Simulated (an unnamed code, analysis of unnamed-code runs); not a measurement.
## Zn_Al in Al2ZnS4 (Fd-3m), charge 0

Wanted: the geometry of Zn_Al at charge 0 in Al2ZnS4 (Fd-3m), and the states that it brings. We take a cell of 56 host atoms with 1 Al taken out and 1 Zn put in.

Calculated with the unnamed code; plane-wave PAW DFT, PBEsol; relaxation and single points of a defect supercell.

**1. Starting point**

The cell holds 56 atoms: 15 Al, 9 Zn and 32 S. Its edges and angles: a = 9.974 Å, b = 9.974 Å, c = 9.974 Å, α = 90.0°, β = 90.0°, γ = 90.0°. It derives from Al2ZnS4 (space group Fd-3m). Nearest the centre at fractional (0.625, 0.625, 0.625): Zn12 at 0.00 Å, S26 at 2.41 Å, S51 at 2.41 Å, S56 at 2.41 Å, S44 at 2.41 Å, S40 at 2.41 Å, S48 at 2.41 Å, Al8 at 3.53 Å.

The host's dielectric constants go in as inputs: 6.54 for the electrons alone, 11.03 with the ions, from a response run on this crystal (DFPT, PBEsol) at that run's own cell.

The cell's shortest repeat is 10.0 Å.

The run is spin-polarised, with the moment locked to 1 μB.

**2. Relaxation, PBEsol**

Random displacements of about 0.05 Å break the site symmetry at the start, so that the relaxation can reach a distorted minimum if there is one. Forces are taken at the zone centre alone. The electron count is odd, so at least one spin is unpaired; this run locks the moment at 1 μB.

File q0_M1.relax_smeared/input.yaml:

```yaml
crystal:
  lattice:
    - [9.97351626, 0.0, 0.0]
    - [0.0, 9.97351626, 0.0]
    - [0.0, 0.0, 9.97351626]
  atoms:
    - { symbol: Al, position: [0.375, 0.375, 0.625] }
    - { symbol: Al, position: [0.375, 0.875, 0.125] }
    - { symbol: Al, position: [0.875, 0.375, 0.125] }
    - { symbol: Al, position: [0.875, 0.875, 0.625] }
    - { symbol: Al, position: [0.375, 0.125, 0.875] }
    - { symbol: Al, position: [0.375, 0.625, 0.375] }
    - { symbol: Al, position: [0.875, 0.125, 0.375] }
    - { symbol: Al, position: [0.875, 0.625, 0.875] }
    - { symbol: Al, position: [0.125, 0.125, 0.625] }
    - { symbol: Al, position: [0.125, 0.625, 0.125] }
    - { symbol: Al, position: [0.625, 0.125, 0.125] }
    - { symbol: Al, position: [0.625, 0.625, 0.625] }
    - { symbol: Al, position: [0.125, 0.375, 0.875] }
    - { symbol: Al, position: [0.125, 0.875, 0.375] }
    - { symbol: Al, position: [0.625, 0.375, 0.375] }
    - { symbol: Al, position: [0.625, 0.875, 0.875] }
    - { symbol: Zn, position: [0.25, 0.25, 0.25] }
    - { symbol: Zn, position: [0.25, 0.75, 0.75] }
    - { symbol: Zn, position: [0.75, 0.25, 0.75] }
    - { symbol: Zn, position: [0.75, 0.75, 0.25] }
    - { symbol: Zn, position: [0.0, 0.0, 0.0] }
    - { symbol: Zn, position: [0.0, 0.5, 0.5] }
    - { symbol: Zn, position: [0.5, 0.0, 0.5] }
    - { symbol: Zn, position: [0.5, 0.5, 0.0] }
    - { symbol: S, position: [0.38407402, 0.11592598, 0.11592598] }
    - { symbol: S, position: [0.38407402, 0.61592598, 0.61592598] }
    - { symbol: S, position: [0.88407402, 0.11592598, 0.61592598] }
    - { symbol: S, position: [0.88407402, 0.61592598, 0.11592598] }
    - { symbol: S, position: [0.36592598, 0.36592598, 0.86592598] }
    - { symbol: S, position: [0.36592598, 0.86592598, 0.36592598] }
    - { symbol: S, position: [0.86592598, 0.36592598, 0.36592598] }
    - { symbol: S, position: [0.86592598, 0.86592598, 0.86592598] }
    - { symbol: S, position: [0.38407402, 0.38407402, 0.38407402] }
    - { symbol: S, position: [0.38407402, 0.88407402, 0.88407402] }
    - { symbol: S, position: [0.88407402, 0.38407402, 0.88407402] }
    - { symbol: S, position: [0.88407402, 0.88407402, 0.38407402] }
    - { symbol: S, position: [0.36592598, 0.13407402, 0.63407402] }
    - { symbol: S, position: [0.36592598, 0.63407402, 0.13407402] }
    - { symbol: S, position: [0.86592598, 0.13407402, 0.13407402] }
    - { symbol: S, position: [0.86592598, 0.63407402, 0.63407402] }
    - { symbol: S, position: [0.13407402, 0.36592598, 0.63407402] }
    - { symbol: S, position: [0.13407402, 0.86592598, 0.13407402] }
    - { symbol: S, position: [0.63407402, 0.36592598, 0.13407402] }
    - { symbol: S, position: [0.63407402, 0.86592598, 0.63407402] }
    - { symbol: S, position: [0.13407402, 0.13407402, 0.86592598] }
    - { symbol: S, position: [0.13407402, 0.63407402, 0.36592598] }
    - { symbol: S, position: [0.63407402, 0.13407402, 0.36592598] }
    - { symbol: S, position: [0.63407402, 0.63407402, 0.86592598] }
    - { symbol: S, position: [0.11592598, 0.38407402, 0.11592598] }
    - { symbol: S, position: [0.11592598, 0.88407402, 0.61592598] }
    - { symbol: S, position: [0.61592598, 0.38407402, 0.61592598] }
    - { symbol: S, position: [0.61592598, 0.88407402, 0.11592598] }
    - { symbol: S, position: [0.11592598, 0.11592598, 0.38407402] }
    - { symbol: S, position: [0.11592598, 0.61592598, 0.88407402] }
    - { symbol: S, position: [0.61592598, 0.11592598, 0.88407402] }
    - { symbol: S, position: [0.61592598, 0.61592598, 0.38407402] }
  supercell: [1, 1, 1]
  defects: [{ substitution: { at: 11, symbol: Zn } }]
basis:
  ecutwfc: 420
  xc_grid: 2
hamiltonian:
  xc: pbesol
  pseudopotentials: { kind: paw, paw: { folder: soft_1 }, xc_functional: pbe }
kpoints:
  mp_grid: { grid: [1, 1, 1] }
magnetization:
  spin_polarized: true
  initial_magnetization: 1
  spin_locking: { lock_magnetization: hard }
scf:
  occupations: { method: fermi_dirac, width: 0.01 }
  max_iter: 60
output:
  forces: true
  charged_corrections: { epsilon: 6.54, static_epsilon: 11.03 }
relax:
  f_tol: 0.01
  max_steps: 80
  random_displacement: { amplitude: 0.05, seed: 9933 }
checkpoint:
  write: "../q0_M1.relax_smeared.run"
  compress: false
  write_wavefunctions: true
  write_every: 100000
```

Started as:

```bash
dft run input.yaml --threads 4 --pin off --max-ram 7536MiB --backend cpu --events-out ev --progress --plain --runs-dir out
```

Numbers of over 12 decimals in the logs are rounded to 6 here.

Log:

```text
[... repeated set-up lines and file paths are left out, and long positions are rounded to six places ...]
Engine: dft, aarch64-unknown-linux-gnu
Pseudopotentials: kind: paw
Pseudopotential: Al, paw, valence charge 3, recommended cutoff 420 eV (normal), soft_1/Al.paw
Pseudopotential: Zn, paw, valence charge 12, recommended cutoff 420 eV (normal), soft_1/Zn.paw
Pseudopotential: S, paw, valence charge 6, recommended cutoff 420 eV (normal), soft_1/S.paw
Functional definition: PBEsol
  exchange = pbesol_x
  correlation = pbesol_c
Crystal: 56 atoms, lattice volume = 992.076 Å³
Basis set: ecut = 420 eV, 19381 PW (Γ), exchange–correlation on 144×144×144 points (8 copies of the dense FFT grid, shifted against one another)
Bands: 229, of which v1, the nominal top of the filled ones, is band 173 counted from 1 (172 counted from 0)
Symmetry: 1 space group operations
k-points: 1
Non-local potential: Al, projectors of the file, l = 0: 2, l = 1: 2, l = 2: 1
Non-local potential: Zn, projectors of the file, l = 0: 2, l = 1: 2, l = 2: 3, l = 3: 1
Non-local potential: S, projectors of the file, l = 0: 2, l = 1: 2, l = 2: 1
PAW form: soft (Blöchl's): semilocal exchange-correlation on the pseudo side does not see the compensation charge
PAW frozen core: Al, regenerated for the run's functional, and the local potential with it (the file was generated under x = pbe(κ = 0.804, μ = 0.219515), c = pbe(β = 0.066725))
PAW frozen core: Zn, regenerated for the run's functional, and the local potential with it (the file was generated under x = pbe(κ = 0.804, μ = 0.219515), c = pbe(β = 0.066725))
PAW frozen core: S, regenerated for the run's functional, and the local potential with it (the file was generated under x = pbe(κ = 0.804, μ = 0.219515), c = pbe(β = 0.066725))
PAW one-centre angular grid: Al, 110 points (default); XC on 64 Gauss nodes
PAW one-centre angular grid: Zn, 590 points (default); XC on 64 Gauss nodes
PAW one-centre angular grid: S, 110 points (default); XC on 64 Gauss nodes
Initial density: superposition of atomic densities (chi_scale 0.1, normalization cell, long waves kept (reshape's long-wave potential 0.16 eV rms))
Starting moments: Σ|m| = 1 μB on 56 of 56 sites
Initial wavefunctions: pseudopotential atomic-orbital guess
Functional: x = pbesol(κ = 0.804, μ = 0.123457), c = pbesol(β = 0.046)
SCF iter   1: F=—  HF=-65773.166535 eV  |F-HF|=—  |Δ(HF+E_count)|=         —  Δρ=2.53e-2 (↑2.48e-2 ↓2.53e-2)  dr2=1.93e1  dr2_m=1.09e-2  M=1.000 μB ∫|m|=1.004 μB  β_m=0.30  ethr=3.10e-3  ⟨swp⟩=10.0  Hψ=2662  notcnv=0  defer=37
preconditioner: auto → Resta (q_TF=auto, 2.288 Å⁻¹)  ε∞=4.9  [insulator: Δε(μ)=0.035 eV  Ē_g=11.102 eV  σ=0.010 eV  W_gap=0.70  n_scr=202 (ndim 8)  ℏωp=21.9 eV  f_vac=0.000  D(μ)=30.75/eV (n_scr^D=250)  ε∞_Penn≈4.9]
spin=Collinear: Resta preconditioning applied to the charge; magnetization (m = ρ↑ − ρ↓) channel mixes plain (no charge-response kernel on spin).
SCF iter   2: F=—  HF=-65769.642589 eV  |F-HF|=—  |Δ(HF+E_count)|=    3.52e0  Δρ=1.50e-2 (↑1.47e-2 ↓1.50e-2)  dr2=7.27e0  dr2_m=3.55e-2  M=1.000 μB ∫|m|=1.016 μB  β_m=0.48  ethr=3.10e-3  ⟨swp⟩=2.0  Hψ=820  notcnv=0  defer=98
SCF iter   3: F=—  HF=-65767.677652 eV  |F-HF|=—  |Δ(HF+E_count)|=    1.96e0  Δρ=6.42e-3 (↑5.98e-3 ↓6.42e-3)  dr2=1.32e0  dr2_m=1.37e-2  M=1.000 μB ∫|m|=1.054 μB  β_m=0.54  ethr=2.11e-3  ⟨swp⟩=3.0  Hψ=820  notcnv=0  defer=102
SCF iter   4: F=—  HF=-65767.458286 eV  |F-HF|=—  |Δ(HF+E_count)|=   2.19e-1  Δρ=3.14e-3 (↑2.26e-3 ↓3.14e-3)  dr2=3.04e-1  dr2_m=9.15e-3  M=1.000 μB ∫|m|=1.093 μB  β_m=0.59  ethr=3.83e-4  ⟨swp⟩=2.0  Hψ=646  notcnv=0  defer=102
SCF iter   5: F=—  HF=-65767.458162 eV  |F-HF|=—  |Δ(HF+E_count)|=   1.24e-4  Δρ=1.80e-3 (↑1.39e-3 ↓1.80e-3)  dr2=1.01e-1  dr2_m=2.73e-3  M=1.000 μB ∫|m|=1.088 μB  β_m=0.67  ethr=8.81e-5  ⟨swp⟩=2.0  Hψ=727  notcnv=0  defer=102
SCF iter   6: F=—  HF=-65767.458725 eV  |F-HF|=—  |Δ(HF+E_count)|=   5.63e-4  Δρ=9.19e-4 (↑4.90e-4 ↓9.19e-4)  dr2=2.85e-2  dr2_m=1.15e-3  M=1.000 μB ∫|m|=1.086 μB  β_m=0.62  ethr=2.93e-5  ⟨swp⟩=2.0  Hψ=646  notcnv=0  defer=102
SCF iter   7: F=—  HF=-65767.458342 eV  |F-HF|=—  |Δ(HF+E_count)|=   3.83e-4  Δρ=3.39e-4 (↑2.60e-4 ↓3.39e-4)  dr2=8.63e-3  dr2_m=9.99e-5  M=1.000 μB ∫|m|=1.087 μB  β_m=0.81  ethr=8.25e-6  ⟨swp⟩=2.0  Hψ=628  notcnv=0  defer=102
SCF iter   8: F=—  HF=-65767.459997 eV  |F-HF|=—  |Δ(HF+E_count)|=   1.66e-3  Δρ=3.45e-4 (↑1.54e-4 ↓3.45e-4)  dr2=5.69e-3  dr2_m=2.06e-4  M=1.000 μB ∫|m|=1.088 μB  β_m=0.81  ethr=2.50e-6  ⟨swp⟩=2.0  Hψ=646  notcnv=0  defer=102
SCF iter   9: F=—  HF=-65767.460213 eV  |F-HF|=—  |Δ(HF+E_count)|=   2.16e-4  Δρ=3.07e-4 (↑1.23e-4 ↓3.07e-4)  dr2=2.73e-3  dr2_m=1.55e-4  M=1.000 μB ∫|m|=1.088 μB  β_m=0.66  ethr=1.65e-6  ⟨swp⟩=2.0  Hψ=624  notcnv=0  defer=102
SCF iter  10: F=—  HF=-65767.459943 eV  |F-HF|=—  |Δ(HF+E_count)|=   2.70e-4  Δρ=1.01e-4 (↑6.62e-5 ↓1.01e-4)  dr2=4.23e-4  dr2_m=9.67e-6  M=1.000 μB ∫|m|=1.088 μB  β_m=0.66  ethr=7.91e-7  ⟨swp⟩=2.0  Hψ=724  notcnv=0  defer=102
SCF iter  11: F=—  HF=-65767.460576 eV  |F-HF|=—  |Δ(HF+E_count)|=   6.33e-4  Δρ=6.18e-5 (↑5.41e-5 ↓6.18e-5)  dr2=1.82e-4  dr2_m=8.10e-7  M=1.000 μB ∫|m|=1.088 μB  β_m=0.81  ethr=1.23e-7  ⟨swp⟩=2.0  Hψ=540  notcnv=0  defer=102
SCF iter  12: F=—  HF=-65767.460573 eV  |F-HF|=—  |Δ(HF+E_count)|=   3.28e-6  Δρ=2.04e-5 (↑1.40e-5 ↓2.04e-5)  dr2=3.81e-5  dr2_m=3.66e-7  M=1.000 μB ∫|m|=1.088 μB  β_m=0.88  ethr=5.27e-8  ⟨swp⟩=2.0  Hψ=638  notcnv=0  defer=102
SCF iter  13: F=—  HF=-65767.460571 eV  |F-HF|=—  |Δ(HF+E_count)|=   1.86e-6  Δρ=2.15e-5 (↑8.06e-6 ↓2.15e-5)  dr2=2.30e-5  dr2_m=8.64e-7  M=1.000 μB ∫|m|=1.088 μB  β_m=0.85  ethr=1.11e-8  ⟨swp⟩=2.0  Hψ=629  notcnv=0  defer=102
SCF iter  14: F=—  HF=-65767.460570 eV  |F-HF|=—  |Δ(HF+E_count)|=   7.93e-7  Δρ=1.81e-5 (↑6.58e-6 ↓1.81e-5)  dr2=1.42e-5  dr2_m=6.21e-7  M=1.000 μB ∫|m|=1.088 μB  β_m=0.83  ethr=6.66e-9  ⟨swp⟩=2.0  Hψ=623  notcnv=0  defer=102
SCF iter  15: F=—  HF=-65767.460570 eV  |F-HF|=—  |Δ(HF+E_count)|=   3.36e-7  Δρ=6.35e-6 (↑4.37e-6 ↓6.35e-6)  dr2=2.62e-6  dr2_m=4.05e-8  M=1.000 μB ∫|m|=1.088 μB  β_m=0.71  ethr=4.11e-9  ⟨swp⟩=1.5  Hψ=357  notcnv=0  defer=102
SCF iter  16: F=—  HF=-65767.460569 eV  |F-HF|=—  |Δ(HF+E_count)|=   2.59e-7  Δρ=6.07e-6 (↑2.97e-6 ↓6.07e-6)  dr2=1.16e-6  dr2_m=5.05e-8  M=1.000 μB ∫|m|=1.088 μB  β_m=0.57  ethr=7.25e-10  ⟨swp⟩=4.0  Hψ=1314  notcnv=0
SCF iter  17: F=-65767.460569 eV  HF=-65767.460569 eV  |F-HF|=1.05e-7  |Δ(HF+E_count)|=   1.19e-7  Δρ=2.26e-6 (↑1.54e-6 ↓2.26e-6)  dr2=1.77e-7  dr2_m=5.90e-9  M=1.000 μB ∫|m|=1.088 μB  ethr=3.37e-10  ⟨swp⟩=3.0  Hψ=1090  notcnv=0
SCF 1 converged in 17 iterations: F = -65767.460569 eV  dr2 = 1.77e-7
  greatest PAW one-centre occupation: 0.989 electrons in one spin orbital (limit 2), on the Zn atom at site 11 (counted from 0), in its partial waves of l = 2
relax step   1: F+E_penalty+E_count = -65767.46056905 eV  Δ(F+E_penalty+E_count) = +0.000e0 eV  max|allowed force component| = 8.123e-1 eV/Å  Δτ_max = 0.0000 Å  (17 SCF iters, dr2 threshold 2.50e-6 eV, accepted)
[... the SCF cycles and remarks between the steps are left out from here to the last step ...]
relax step   2: F+E_penalty+E_count = -65767.97578842 eV  Δ(F+E_penalty+E_count) = -5.152e-1 eV  max|allowed force component| = 2.848e-1 eV/Å  Δτ_max = 0.0678 Å  (9 SCF iters, dr2 threshold 4.12e-5 eV, accepted)
relax step   3: F+E_penalty+E_count = -65768.11058200 eV  Δ(F+E_penalty+E_count) = -1.348e-1 eV  max|allowed force component| = 1.883e-2 eV/Å  Δτ_max = 0.0590 Å  (10 SCF iters, dr2 threshold 5.07e-6 eV, accepted)
SCF iter   1: F=—  HF=-65768.110891 eV  |F-HF|=—  |Δ(HF+E_count)|=         —  Δρ=1.93e-4 (↑1.69e-4 ↓1.93e-4)  dr2=8.28e-4  dr2_m=3.49e-5  M=1.000 μB ∫|m|=1.093 μB  β_m=0.30  ethr=2.57e-6  ⟨swp⟩=6.0  Hψ=1438  notcnv=0  defer=102
SCF iter   2: F=—  HF=-65768.110793 eV  |F-HF|=—  |Δ(HF+E_count)|=   9.74e-5  Δρ=1.36e-4 (↑1.24e-4 ↓1.36e-4)  dr2=4.33e-4  dr2_m=1.46e-5  M=1.000 μB ∫|m|=1.093 μB  β_m=0.65  ethr=2.40e-7  ⟨swp⟩=2.0  Hψ=652  notcnv=0  defer=102
SCF iter   3: F=—  HF=-65768.110660 eV  |F-HF|=—  |Δ(HF+E_count)|=   1.33e-4  Δρ=6.41e-5 (↑1.56e-5 ↓6.41e-5)  dr2=1.19e-4  dr2_m=8.34e-6  M=1.000 μB ∫|m|=1.093 μB  β_m=0.54  ethr=1.25e-7  ⟨swp⟩=2.0  Hψ=663  notcnv=0  defer=102
SCF iter   4: F=—  HF=-65768.110671 eV  |F-HF|=—  |Δ(HF+E_count)|=   1.08e-5  Δρ=1.35e-5 (↑9.31e-6 ↓1.35e-5)  dr2=1.07e-5  dr2_m=2.62e-7  M=1.000 μB ∫|m|=1.093 μB  β_m=0.69  ethr=3.44e-8  ⟨swp⟩=2.0  Hψ=359  notcnv=0  defer=102
SCF iter   5: F=—  HF=-65768.111290 eV  |F-HF|=—  |Δ(HF+E_count)|=   6.19e-4  Δρ=5.72e-6 (↑3.99e-6 ↓5.72e-6)  dr2=2.87e-6  dr2_m=4.28e-8  M=1.000 μB ∫|m|=1.093 μB  β_m=0.81  ethr=3.09e-9  ⟨swp⟩=2.0  Hψ=525  notcnv=0  defer=102
SCF iter   6: F=—  HF=-65768.111290 eV  |F-HF|=—  |Δ(HF+E_count)|=   3.32e-7  Δρ=4.09e-6 (↑3.16e-6 ↓4.09e-6)  dr2=8.89e-7  dr2_m=7.44e-9  M=1.000 μB ∫|m|=1.093 μB  β_m=0.71  ethr=8.32e-10  ⟨swp⟩=2.0  Hψ=664  notcnv=0  defer=102
SCF iter   7: F=—  HF=-65768.111290 eV  |F-HF|=—  |Δ(HF+E_count)|=   1.51e-7  Δρ=2.03e-6 (↑2.03e-6 ↓1.91e-6)  dr2=3.56e-7  dr2_m=9.92e-10  M=1.000 μB ∫|m|=1.093 μB  β_m=0.71  ethr=2.58e-10  ⟨swp⟩=2.0  Hψ=635  notcnv=0  defer=102
SCF iter   8: F=-65768.111290 eV  HF=-65768.111290 eV  |F-HF|=8.19e-8  |Δ(HF+E_count)|=   6.61e-8  Δρ=7.85e-7 (↑5.40e-7 ↓7.85e-7)  dr2=9.88e-8  dr2_m=8.25e-10  M=1.000 μB ∫|m|=1.093 μB  ethr=2.90e-11  ⟨swp⟩=3.0  Hψ=1624  notcnv=0
SCF 4 converged in 8 iterations: F = -65768.111290 eV  dr2 = 9.88e-8
relax step   4: F+E_penalty+E_count = -65768.11128970 eV  Δ(F+E_penalty+E_count) = -7.077e-4 eV  max|allowed force component| = 3.655e-3 eV/Å  Δτ_max = 0.0077 Å  (8 SCF iters, accepted)
NSCF: frozen V_eff on 1 k-points
the band table was solved once a step of the walk had ended and its energy, with any forces and stress, was formed, with the checks that follow a solve (2321 applications of the Hamiltonian). They found nothing against the state; [...]
SCF converged after 8 iterations
Stability checked in part: among states of this total moment the steps that led to this state did not find it unstable. No probe was made; neither looks for a lower state of another moment (fixed_total_moment; see scf.lower_state_search)
Magnetization: 1.0000 μB (173.0000 up, 172.0000 down)
Absolute magnetization: 1.0944 μB (∫|ρ↑−ρ↓|, with the PAW one-centre terms)
Spin contamination: 0.0008 ħ² per cell (⟨S²⟩ above its minimum at these occupations)
Per-site moments (μB) at R_I (Å): [(-0.00101249, 0.986738), (-0.000142846, 0.991375), (-0.000146482, 0.991404), [... 53 left out ...]
Free energy (F): -65768.111290 eV
Harris-Foulkes:  -65768.111290 eV  (|F-HF|=8.19e-8)
Internal energy: -65768.097394 eV  (E = F + TS)
E sigma→0 (E₀):  -65768.104342 eV
Entropy (-TS):   -0.013896 eV (-0.248 meV/atom)
Fermi energy:    6.371639 (↑ 7.442583, ↓ 6.371639) eV
--- Per-component energies (eV) ---
  E_band       = 320.019279
  E_kinetic    = 5129.126054
  E_local      = -24522.474335  (includes V_loc(G=0)·N_el)
  E_nonlocal   = 8629.464055
  E_hartree    = 9403.731696
  E_xc         = -4111.325033
  E_vxc        = -3591.021617  (∫ρ·V_xc dr)
  E_paw        = -42538.973546  (= ΣΔE_a)
  E_vpaw       = -4132.532044  (= ΣTr[D̂ρ^β])
  E_aug_tail   = -0.002158  (compensation charges beyond the density's cutoff)
  E_ewald      = -17767.089796
  E_core_change = 9.445668  (= ΣΔE_core)
  E_smearing   = -0.013896  (= −TS)
  E_closure    = -0.000000  (closes the sum)
  Σ components = -65768.111290   (vs F -65768.111290, Δ=0.00e0)
--- Forces (eV/Å), atoms counted from 1 ---
  atom   1  Al    -0.00235809    -0.00212964    -0.00149650
  atom   2  Al     0.00107095    -0.00048161    -0.00001961
  [... 5 atoms left out ...]
  atom   8  Al     0.00178841     0.00096082     0.00245844
  [... 3 atoms left out ...]
  atom  12  Zn     0.00025500    -0.00031516     0.00007742
  [... 2 atoms left out ...]
  atom  15  Al    -0.00067668    -0.00186162    -0.00222358
  atom  16  Al     0.00224571     0.00310596     0.00263501
  [... 9 atoms left out ...]
  atom  26  S     -0.00143444     0.00254441     0.00256409
  [... 13 atoms left out ...]
  atom  40  S      0.00193999    -0.00241422    -0.00303596
  [... 3 atoms left out ...]
  atom  44  S     -0.00255611     0.00120599    -0.00167557
  [... 3 atoms left out ...]
  atom  48  S     -0.00233497    -0.00210062     0.00100894
  [... 2 atoms left out ...]
  atom  51  S      0.00154589    -0.00105236     0.00253234
  [... 4 atoms left out ...]
  atom  56  S      0.00168538     0.00332043    -0.00117186
  max |Σ_I F_I| component: 1.02e-5 eV/Å
--- Band table (eV) ---
  k-point 0 ↑: bands = ["-7.6529", "-6.8806", "-6.8805", "-6.8600", [... 221 left out ...] "13.6366", "13.6398", "13.6398", "13.6760"]
  k-point 0 ↓: bands = ["-7.6353", "-6.8676", "-6.8676", "-6.8522", [... 221 left out ...] "13.6451", "13.6481", "13.6481", "13.6873"]
--- Relaxed structure (4 steps of the walk, 4 accepted, 0 SCFs on fresh bases) ---
  F+E_penalty+E_count = -65768.11128970 eV   max|allowed force component| = 3.655e-3 eV/Å
  atoms:
    - { symbol: Al, position: [0.374784, 0.376338, 0.624691] }
    - { symbol: Al, position: [0.374772, 0.876736, 0.124537] }
    [... 5 atoms left out ...]
    - { symbol: Al, position: [0.875202, 0.626403, 0.874753] }
    [... 3 atoms left out ...]
    - { symbol: Zn, position: [0.625017, 0.626498, 0.624536] }
    [... 2 atoms left out ...]
    - { symbol: Al, position: [0.625109, 0.376301, 0.374330] }
    - { symbol: Al, position: [0.624798, 0.876711, 0.874705] }
    [... 9 atoms left out ...]
    - { symbol: S, position: [0.378870, 0.615906, 0.613917] }
    [... 13 atoms left out ...]
    - { symbol: S, position: [0.871116, 0.637171, 0.635195] }
    [... 3 atoms left out ...]
    - { symbol: S, position: [0.635613, 0.872651, 0.635149] }
    [... 3 atoms left out ...]
    - { symbol: S, position: [0.635625, 0.637156, 0.870676] }
    [... 2 atoms left out ...]
    - { symbol: S, position: [0.614351, 0.380391, 0.613887] }
    [... 4 atoms left out ...]
    - { symbol: S, position: [0.614377, 0.615878, 0.378398] }
```

Elapsed: 45 s, on 4 threads of Arm Neoverse V2, shared host; peak memory 1.6 GiB; 2.9 min of CPU time.

Relaxation path:

```csv
step,energy less that of the first step (eV),largest force component (eV/Å)
1,0.0000,0.8123
2,-0.5152,0.2848
3,-0.6500,0.0188
4,-0.6507,0.0037
```

The atoms that moved most (Å, from the sites as typed, ahead of the random displacement, the mean shift of all atoms taken out):

```csv
atom,dx,dy,dz,length
S51,-0.016,-0.052,-0.016,0.057
S40,0.052,0.016,0.016,0.056
S56,-0.015,-0.016,-0.052,0.056
S48,0.016,0.015,0.052,0.056
S26,-0.052,-0.016,-0.015,0.056
S44,0.016,0.052,0.015,0.056
S47,0.003,-0.001,-0.007,0.007
S54,0.001,-0.003,0.007,0.007
```

The largest force component ends at 0.0037 eV/Å, within the tolerance of 0.01 eV/Å. The energy fell by 0.65 eV, counted from the randomly displaced start.

Neighbours of Zn12 at the end:

```csv
atom,distance (Å)
S40,2.459
S51,2.459
S56,2.459
S48,2.459
S26,2.460
S44,2.460
Al6,3.529
Al16,3.529
Al4,3.529
Al1,3.529
Al8,3.529
Al15,3.529
```

[end of part 1 of 2]

[Logs are printed without paths, hosts, clocks, repeated set-up lines and the standing remarks that a program may print on its own settings, such as how far it seeks lower states.]

[Hosts, paths, dates, database ids (printed as entryN), source tags and the programs' standing remarks are cut or masked in the printed files.]

[A defect's name tells the site on which it was built; relaxed atoms can leave that site.]

[For some hosts the program warned that the k-mesh of the response run may be too coarse for force constants and the static dielectric constant; such warnings are not shown here.]
